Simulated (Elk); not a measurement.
# Cost against accuracy in the optics of BaO

Settings are changed, step by step, from a base run on BaO. The cell comes from an older database entry, whose edges can differ from later determinations, mostly by under a per cent.

Calculated with Elk 11.2.3 (patched build); DFT, LDA, all-electron APW+lo, Dirac cores, scalar-relativistic bands, independent-particle optical response without local fields.

Most raw output is cut from this account.

The database entry behind the starting cell differs from later determinations by our own check (about 0.7 % short), so it need not match the best structure at ambient conditions.

## (1) Set-up

Symmetry: Fm-3m, No. 225, cubic system. The conventional cell has a = 5.500 Å, b = 5.500 Å, c = 5.500 Å, α = 90.00°, β = 90.00°, γ = 90.00°. Ba has 6 O at 2.75 Å nearest. O has 6 Ba at 2.75 Å nearest. Farther neighbours and most contacts between anions are not listed.

## (2) Ground state

First the ground state: is it a metal or has it a gap?

This step: DFT, LDA, all-electron APW+lo, Dirac cores, scalar-relativistic bands, ground state (Elk 11.2.3 (patched build)).

Input file elk.in:

```
tasks
  0
  120

xctype
  3

nempty
  12

lorbcnd
  .true.

rgkmax
  7.0

swidth
  0.0018375

maxscl
  100

epsengy
  1e-05

sppath
  './'

avec
  0.000000000000 5.196746842721 5.196746842721
  5.196746842721 0.000000000000 5.196746842721
  5.196746842721 5.196746842721 0.000000000000

atoms
  2
  'Ba.in'
  1
  0.000000000000 0.000000000000 0.000000000000   0.000 0.000 0.000
  'O.in'
  1
  0.500000000000 0.500000000000 0.500000000000   0.000 0.000 0.000

ngridk
  10 10 10
```

Run with:

```bash
> OMP_NUM_THREADS=4 elk
```

Run time: 7.7 s. Hardware: 4 threads of Arm Neoverse V1, shared host; peak memory 0.08 GiB; 23 s of CPU time.

This step gave:

```
total energy           : -8208 Ha
Fermi energy           : 6.816 eV
DOS at the Fermi level : 6.48e-9 states/eV/cell
gap on the k-mesh      : 1.813 eV
direct gap on the mesh : 1.813 eV
```

There is a gap, 1.81 eV on this mesh (points off the mesh can give less), so no carriers' term is needed.

## (3) Independent particles

The spectrum is a sum over vertical transitions between filled and empty bands at the fixed density, so many empty bands are needed.

This step: DFT, LDA, all-electron APW+lo, Dirac cores, scalar-relativistic bands, independent-particle optical response without local fields (Elk 11.2.3 (patched build)).

Changes to elk.in since step 2:

```diff
@@ -1,4 +1,6 @@
 tasks
-  0
-  120
+  121
+
+optcomp
+  1 1
 
@@ -17,9 +19,7 @@
 swidth
-  0.0018375
+  0.0055124
 
-maxscl
-  100
-
-epsengy
-  1e-05
+wplot
+  400 100 0
+  0.0 0.58799
```

Run with:

```bash
> OMP_NUM_THREADS=4 elk
```

The job ended after 1.4 s (4 threads; peak memory 0.04 GiB; 5.5 s of CPU time).

Numbers from this step:

* electronic dielectric constant ε∞, mean over x, y and z (by symmetry where fewer were run): 4.464
* main peak of Im epsilon, first axis: 7.853 eV

Values under the direct gap are tails of Lorentzian lines. Im ε, E ∥ x against photon energy; read off at these points:

| photon energy (eV) | Im ε, E ∥ x |
| --- | --- |
| 0.00 | 0 |
| 0.50 | 0.0141 |
| 1.00 | 0.0321 |
| 1.50 | 0.0649 |
| 2.00 | 0.228 |
| 2.50 | 0.781 |
| 3.00 | 0.978 |
| 3.50 | 0.869 |
| 4.00 | 1.01 |
| 4.50 | 2.02 |
| 5.00 | 1.88 |
| 5.50 | 2.55 |
| 6.00 | 3.98 |
| 6.50 | 4.48 |
| 6.72 | 4.86 |
| 7.00 | 4.01 |
| 7.50 | 5.62 |
| 7.84 | 5.92 |
| 8.00 | 5.82 |
| 8.50 | 3.93 |
| 8.72 | 4.40 |
| 9.00 | 3.85 |
| 9.50 | 3.18 |
| 10.00 | 2.08 |
| 10.50 | 1.95 |
| 11.00 | 1.99 |
| 11.50 | 1.47 |
| 12.00 | 1.10 |
| 12.50 | 1.04 |
| 13.00 | 1.85 |
| 13.50 | 2.53 |
| 14.00 | 2.93 |
| 14.08 | 3.09 |
| 14.50 | 2.78 |
| 15.00 | 2.92 |
| 15.50 | 2.25 |
| 15.80 | 2.75 |

The most distinct maxima of the Im ε, E ∥ x lie at 6.72, 7.84 and 14.08 eV, the highest at 7.84 eV. 

## (4) RPA with local fields

The induced potential is part of this response.

This step: DFT, LDA, all-electron APW+lo, Dirac cores, scalar-relativistic bands, RPA, optical limit (Elk 11.2.3 (patched build)).

Changes to elk.in since step 3:

```diff
@@ -1,3 +1,9 @@
 tasks
-  121
+  320
+
+fxctype
+  1
+
+gmaxrf
+  2.0
```

Run with:

```bash
> OMP_NUM_THREADS=4 elk
```

Wall time 1.7 min (4 threads); peak memory 0.06 GiB; 6.8 min of CPU time.

This step gave:

- electronic dielectric constant ε∞, mean over x, y and z (by symmetry where fewer were run): 4.062
- main peak of Im epsilon, first axis: 7.854 eV

The runs together. Table of Im ε by photon energy; read off at these points:

| photon energy (eV) | base run | RPA with local fields |
| --- | --- | --- |
| 0.00 | 0 | - |
| 0.50 | 0.0141 | 0.0129 |
| 1.00 | 0.0321 | 0.0293 |
| 1.50 | 0.0649 | 0.0593 |
| 2.00 | 0.228 | 0.209 |
| 2.50 | 0.781 | 0.711 |
| 3.00 | 0.978 | 0.906 |
| 3.50 | 0.869 | 0.776 |
| 4.00 | 1.01 | 0.919 |
| 4.50 | 2.02 | 1.86 |
| 5.00 | 1.88 | 1.73 |
| 5.50 | 2.55 | 2.36 |
| 6.00 | 3.98 | 3.68 |
| 6.50 | 4.48 | 4.26 |
| 6.72 | 4.86 | 4.60 |
| 7.00 | 4.01 | 3.72 |
| 7.50 | 5.62 | 5.23 |
| 7.84 | 5.92 | 5.54 |
| 8.00 | 5.82 | 5.44 |
| 8.50 | 3.93 | 3.57 |
| 8.72 | 4.40 | 3.98 |
| 9.00 | 3.85 | 3.53 |
| 9.50 | 3.18 | 2.97 |
| 10.00 | 2.08 | 1.92 |
| 10.50 | 1.95 | 1.76 |
| 11.00 | 1.99 | 1.86 |
| 11.50 | 1.47 | 1.40 |
| 12.00 | 1.10 | 1.06 |
| 12.50 | 1.04 | 0.992 |
| 13.00 | 1.85 | 1.44 |
| 13.50 | 2.53 | 1.51 |
| 14.00 | 2.93 | 1.77 |
| 14.08 | 3.09 | 1.86 |
| 14.50 | 2.78 | 1.58 |
| 15.00 | 2.92 | 1.84 |
| 15.50 | 2.25 | 1.34 |
| 15.80 | 2.75 | 1.48 |

ε∞ goes from 4.46 to 4.06 and the main peak stays at 7.85 eV, at 12 times the base run's time with the bands' step included (this step alone took 1.7 min, against 1.4 s).

## (5) Bootstrap kernel

The bootstrap kernel takes its long-range strength from the dielectric function itself, with no typed parameter.

This step: DFT, LDA, all-electron APW+lo, Dirac cores, scalar-relativistic bands, linear-response TDDFT with the bootstrap kernel, optical limit (Elk 11.2.3 (patched build)).

Changes to elk.in since step 4:

```diff
@@ -4,3 +4,3 @@
 fxctype
-  1
+  210
```

Run with:

```bash
> OMP_NUM_THREADS=4 elk
```

Run time: 1.8 min. Hardware: 4 threads; peak memory 0.06 GiB; 6.8 min of CPU time.

Numbers from this step:

```
electronic dielectric constant ε∞, mean over x, y and z (by symmetry where fewer were run) : 4.682
main peak of Im epsilon, first axis                                                        : 7.444 eV
```

The Im ε has structure finer than the step of the table below, so its rows give means over 0.5 eV, whole bins alone (the curve runs from 0.0400 to 16.0 eV). Peaks (eV: height): RPA with local fields 6.72: 4.60, 7.84: 5.54, 14.08: 1.86; bootstrap kernel 4.52: 3.19, 6.00: 6.04, 7.44: 6.07, 14.08: 1.89.

The runs together. Im ε against photon energy; means over each step:

| photon energy (eV) | RPA with local fields | bootstrap kernel |
| --- | --- | --- |
| 0.5 | 0.0130 | 0.0190 |
| 1.0 | 0.0298 | 0.0439 |
| 1.5 | 0.0620 | 0.0935 |
| 2.0 | 0.223 | 0.350 |
| 2.5 | 0.618 | 0.971 |
| 3.0 | 0.800 | 1.23 |
| 3.5 | 0.843 | 1.33 |
| 4.0 | 1.02 | 1.64 |
| 4.5 | 1.58 | 2.56 |
| 5.0 | 1.76 | 2.95 |
| 5.5 | 2.48 | 3.95 |
| 6.0 | 3.31 | 5.27 |
| 6.5 | 4.29 | 5.75 |
| 7.0 | 3.99 | 4.90 |
| 7.5 | 4.89 | 5.65 |
| 8.0 | 5.16 | 4.84 |
| 8.5 | 3.81 | 3.48 |
| 9.0 | 3.42 | 2.98 |
| 9.5 | 2.75 | 2.38 |
| 10.0 | 1.91 | 1.72 |
| 10.5 | 1.78 | 1.66 |
| 11.0 | 1.79 | 1.66 |
| 11.5 | 1.37 | 1.26 |
| 12.0 | 1.04 | 0.994 |
| 12.5 | 1.02 | 1.02 |
| 13.0 | 1.35 | 1.38 |
| 13.5 | 1.47 | 1.51 |
| 14.0 | 1.69 | 1.73 |
| 14.5 | 1.61 | 1.64 |
| 15.0 | 1.72 | 1.70 |
| 15.5 | 1.38 | 1.36 |

Against “RPA with local fields”: ε∞ goes from 4.06 to 4.68 and the main peak goes from 7.85 to 7.44 eV, at about the same cost with the bands' step included (this step alone took 1.8 min, against 1.7 min).

## (6) Ground state with PBE

The potential changes, so the ground state is converged anew from the last density.

This step: DFT, PBE, all-electron APW+lo, Dirac cores, scalar-relativistic bands, ground state (Elk 11.2.3 (patched build)).

Changes to elk.in since step 5:

```diff
@@ -1,15 +1,7 @@
 tasks
-  320
-
-fxctype
-  210
-
-gmaxrf
-  2.0
-
-optcomp
-  1 1
+  1
+  120
 
 xctype
-  3
+  20
 
@@ -25,7 +17,9 @@
 swidth
-  0.0055124
+  0.0018375
 
-wplot
-  400 100 0
-  0.0 0.58799
+maxscl
+  100
+
+epsengy
+  1e-05
```

Run with:

```bash
> OMP_NUM_THREADS=4 elk
```

Elapsed: 11 s, on 4 threads; peak memory 0.09 GiB; 32 s of CPU time.

This step gave:

```
total energy           : -8215 Ha
Fermi energy           : 7.221 eV
DOS at the Fermi level : 2.25e-9 states/eV/cell
gap on the k-mesh      : 1.993 eV
direct gap on the mesh : 1.993 eV
```

With PBE the gap on the mesh is 1.99 eV, against 1.81 eV in the first ground state.

## (7) Functional PBE

The cell stays as it is, so only the potential changes with the functional.

This step: DFT, PBE, all-electron APW+lo, Dirac cores, scalar-relativistic bands, independent-particle optical response without local fields (Elk 11.2.3 (patched build)).

Changes to elk.in since step 6:

```diff
@@ -1,4 +1,6 @@
 tasks
-  1
-  120
+  121
+
+optcomp
+  1 1
 
@@ -17,9 +19,7 @@
 swidth
-  0.0018375
+  0.0055124
 
-maxscl
-  100
-
-epsengy
-  1e-05
+wplot
+  400 100 0
+  0.0 0.58799
```

Run with:

```bash
> OMP_NUM_THREADS=4 elk
```

Run time: 1.6 s. Hardware: 4 threads; peak memory 0.04 GiB.

This step gave:

```
electronic dielectric constant ε∞, mean over x, y and z (by symmetry where fewer were run) : 4.291
main peak of Im epsilon, first axis                                                        : 7.896 eV
```

The runs together. Im ε against photon energy; read off at these points:

| photon energy (eV) | base run | functional PBE |
| --- | --- | --- |
| 0.00 | 0 | 0 |
| 0.50 | 0.0141 | 0.0118 |
| 1.00 | 0.0321 | 0.0261 |
| 1.50 | 0.0649 | 0.0490 |
| 2.00 | 0.228 | 0.117 |
| 2.50 | 0.781 | 0.489 |
| 3.00 | 0.978 | 0.813 |
| 3.50 | 0.869 | 0.749 |
| 4.00 | 1.01 | 0.971 |
| 4.50 | 2.02 | 1.17 |
| 5.00 | 1.88 | 1.51 |
| 5.50 | 2.55 | 2.66 |
| 6.00 | 3.98 | 2.69 |
| 6.50 | 4.48 | 4.40 |
| 6.72 | 4.86 | 4.60 |
| 7.00 | 4.01 | 4.26 |
| 7.50 | 5.62 | 5.61 |
| 7.84 | 5.92 | 5.88 |
| 7.88 | 5.90 | 6.01 |
| 8.00 | 5.82 | 5.80 |
| 8.50 | 3.93 | 3.97 |
| 8.72 | 4.40 | 4.23 |
| 9.00 | 3.85 | 4.04 |
| 9.50 | 3.18 | 3.21 |
| 10.00 | 2.08 | 2.05 |
| 10.50 | 1.95 | 1.78 |
| 11.00 | 1.99 | 1.90 |
| 11.50 | 1.47 | 1.46 |
| 12.00 | 1.10 | 1.03 |
| 12.50 | 1.04 | 0.893 |
| 13.00 | 1.85 | 1.27 |
| 13.50 | 2.53 | 1.64 |
| 14.00 | 2.93 | 2.27 |
| 14.08 | 3.09 | 2.37 |
| 14.50 | 2.78 | 2.91 |
| 15.00 | 2.92 | 2.81 |
| 15.16 | 2.46 | 3.04 |
| 15.50 | 2.25 | 2.30 |
| 15.80 | 2.75 | 2.38 |

ε∞ goes from 4.46 to 4.29 and the main peak goes from 7.85 to 7.90 eV, at 1.4 times the base run's time with the bands' step included (this step alone took 1.6 s, against 1.4 s).

## (8) Ground state with TB-mBJ

This step: DFT, mBJ, all-electron APW+lo, Dirac cores, scalar-relativistic bands, ground state (Elk 11.2.3 (patched build)).

Changes to elk.in since step 7:

```diff
@@ -1,9 +1,10 @@
 tasks
-  121
-
-optcomp
-  1 1
+  1
+  120
 
 xctype
-  20
+  100 208 12
+
+metagga
+  .true.
 
@@ -19,7 +20,9 @@
 swidth
-  0.0055124
+  0.0018375
 
-wplot
-  400 100 0
-  0.0 0.58799
+maxscl
+  100
+
+epsengy
+  1e-05
```

Run with:

```bash
> OMP_NUM_THREADS=4 elk
```

Wall time 33 s (4 threads); peak memory 0.19 GiB; 98 s of CPU time.

Numbers from this step:

- Fermi energy: 8.085 eV
- DOS at the Fermi level: 2.00e-9 states/eV/cell
- gap on the k-mesh: 3.047 eV
- direct gap on the mesh: 3.047 eV

With TB-mBJ the gap on the mesh is 3.05 eV, against 1.81 eV in the first ground state.

## (9) Functional TB-mBJ

The TB-mBJ potential is a meta-GGA potential fitted to gaps; it has no energy functional, so it serves for bands and spectra only.

This step: DFT, mBJ, all-electron APW+lo, Dirac cores, scalar-relativistic bands, independent-particle optical response without local fields (Elk 11.2.3 (patched build)).

Changes to elk.in since step 8:

```diff
@@ -1,4 +1,6 @@
 tasks
-  1
-  120
+  121
+
+optcomp
+  1 1
 
@@ -20,9 +22,7 @@
 swidth
-  0.0018375
+  0.0055124
 
-maxscl
-  100
-
-epsengy
-  1e-05
+wplot
+  400 100 0
+  0.0 0.58799
```

Run with:

```bash
> OMP_NUM_THREADS=4 elk
```

Run time: 1.7 s. Hardware: 4 threads; peak memory 0.05 GiB; 6.6 s of CPU time.

This step gave:

| Property | Result |
| --- | --- |
| electronic dielectric constant ε∞, mean over x, y and z (by symmetry where fewer were run) | 3.627 |
| main peak of Im epsilon, first axis | 8.182 eV |
| centre of weight of the strongest loss peak in the window | 11.18 eV |

TB-mBJ gaps from this build of Elk lie 0.1 to 0.25 eV off published all-electron values in test cases.

The runs together. The Im ε by photon energy; read off at these points:

| photon energy (eV) | base run | functional TB-mBJ |
| --- | --- | --- |
| 0.00 | 0 | 0 |
| 0.50 | 0.0141 | 0.00551 |
| 1.00 | 0.0321 | 0.0115 |
| 1.50 | 0.0649 | 0.0185 |
| 2.00 | 0.228 | 0.0279 |
| 2.50 | 0.781 | 0.0426 |
| 3.00 | 0.978 | 0.0789 |
| 3.50 | 0.869 | 0.288 |
| 4.00 | 1.01 | 0.565 |
| 4.50 | 2.02 | 0.566 |
| 5.00 | 1.88 | 0.634 |
| 5.50 | 2.55 | 0.987 |
| 6.00 | 3.98 | 1.29 |
| 6.50 | 4.48 | 1.84 |
| 6.72 | 4.86 | 2.42 |
| 7.00 | 4.01 | 3.74 |
| 7.50 | 5.62 | 5.66 |
| 7.84 | 5.92 | 5.83 |
| 8.00 | 5.82 | 5.84 |
| 8.20 | 4.74 | 7.02 |
| 8.50 | 3.93 | 5.05 |
| 8.72 | 4.40 | 4.33 |
| 9.00 | 3.85 | 4.09 |
| 9.50 | 3.18 | 3.05 |
| 10.00 | 2.08 | 2.23 |
| 10.50 | 1.95 | 1.51 |
| 11.00 | 1.99 | 1.54 |
| 11.50 | 1.47 | 1.29 |
| 12.00 | 1.10 | 0.887 |
| 12.50 | 1.04 | 0.685 |
| 13.00 | 1.85 | 0.420 |
| 13.50 | 2.53 | 0.314 |
| 14.00 | 2.93 | 0.469 |
| 14.08 | 3.09 | 0.531 |
| 14.50 | 2.78 | 1.48 |
| 15.00 | 2.92 | 2.27 |
| 15.50 | 2.25 | 2.60 |
| 15.80 | 2.75 | 2.83 |

ε∞ goes from 4.46 to 3.63 and the main peak goes from 7.85 to 8.18 eV, at 3.8 times the base run's time with the bands' step included (this step alone took 1.7 s, against 1.4 s).

## (10) RPA with local fields, TB-mBJ

This step: DFT, mBJ, all-electron APW+lo, Dirac cores, scalar-relativistic bands, RPA, optical limit (Elk 11.2.3 (patched build)).

Changes to elk.in since step 9:

```diff
@@ -1,3 +1,9 @@
 tasks
-  121
+  320
+
+fxctype
+  1
+
+gmaxrf
+  2.0
```

Run with:

```bash
> OMP_NUM_THREADS=4 elk
```

The job ended after 3 min (4 threads; peak memory 0.11 GiB; 12 min of CPU time).

This step gave:

```
electronic dielectric constant ε∞, mean over x, y and z (by symmetry where fewer were run) : 3.269
main peak of Im epsilon, first axis                                                        : 8.198 eV
centre of weight of the strongest loss peak in the window                                  : 11.88 eV
```

TB-mBJ gaps from this build of Elk lie 0.1 to 0.25 eV off published all-electron values in test cases.

The runs together. The Im ε by photon energy; read off at these points:

| photon energy (eV) | functional TB-mBJ | RPA with local fields, TB-mBJ |
| --- | --- | --- |
| 0.00 | 0 | - |
| 0.50 | 0.00551 | 0.00493 |
| 1.00 | 0.0115 | 0.0103 |
| 1.50 | 0.0185 | 0.0166 |
| 2.00 | 0.0279 | 0.0249 |
| 2.50 | 0.0426 | 0.0382 |
| 3.00 | 0.0789 | 0.0707 |
| 3.50 | 0.288 | 0.257 |
| 4.00 | 0.565 | 0.504 |
| 4.50 | 0.566 | 0.495 |
| 5.00 | 0.634 | 0.563 |
| 5.50 | 0.987 | 0.884 |
| 6.00 | 1.29 | 1.13 |
| 6.50 | 1.84 | 1.66 |
| 7.00 | 3.74 | 3.39 |
| 7.50 | 5.66 | 5.26 |
| 8.00 | 5.84 | 5.33 |
| 8.20 | 7.02 | 6.54 |
| 8.50 | 5.05 | 4.81 |
| 9.00 | 4.09 | 3.72 |
| 9.50 | 3.05 | 2.92 |
| 10.00 | 2.23 | 2.17 |
| 10.50 | 1.51 | 1.45 |
| 11.00 | 1.54 | 1.40 |
| 11.50 | 1.29 | 1.21 |
| 12.00 | 0.887 | 0.933 |
| 12.50 | 0.685 | 0.852 |
| 13.00 | 0.420 | 0.630 |
| 13.50 | 0.314 | 0.285 |
| 14.00 | 0.469 | 0.357 |
| 14.50 | 1.48 | 0.794 |
| 15.00 | 2.27 | 1.04 |
| 15.50 | 2.60 | 1.12 |

Against “functional TB-mBJ”: ε∞ goes from 3.63 to 3.27, the main peak goes from 8.18 to 8.20 eV and the centre of weight of the strongest loss peak goes from 11.2 to 11.9 eV, at 6.2 times that run's time with the bands' step included (this step alone took 3 min, against 1.7 s).

## (11) Bootstrap kernel, TB-mBJ

A long-range kernel whose strength is iterated with ε.

This step: DFT, mBJ, all-electron APW+lo, Dirac cores, scalar-relativistic bands, linear-response TDDFT with the bootstrap kernel, optical limit (Elk 11.2.3 (patched build)).

Changes to elk.in since step 10:

```diff
@@ -4,3 +4,3 @@
 fxctype
-  1
+  210
```

Run with:

```bash
> OMP_NUM_THREADS=4 elk
```

Wall time 3.1 min (4 threads); peak memory 0.11 GiB.

Read-outs, printed or worked out from the files:

* electronic dielectric constant ε∞, mean over x, y and z (by symmetry where fewer were run): 3.827
* main peak of Im epsilon, first axis: 7.055 eV
* centre of weight of the strongest loss peak in the window: 11.57 eV

TB-mBJ gaps from this build of Elk lie 0.1 to 0.25 eV off published all-electron values in test cases.

(Part 1 of 2 ends here.)

[Machine, clock and banner lines and Python warnings are left out of the logs.]

[Logs are printed without paths, hosts, clocks, repeated set-up lines and the standing remarks that a program may print on its own settings, such as how far it seeks lower states.]

[Hosts, paths, dates, database ids (printed as entryN), source tags and the programs' standing remarks are cut or masked in the printed files.]
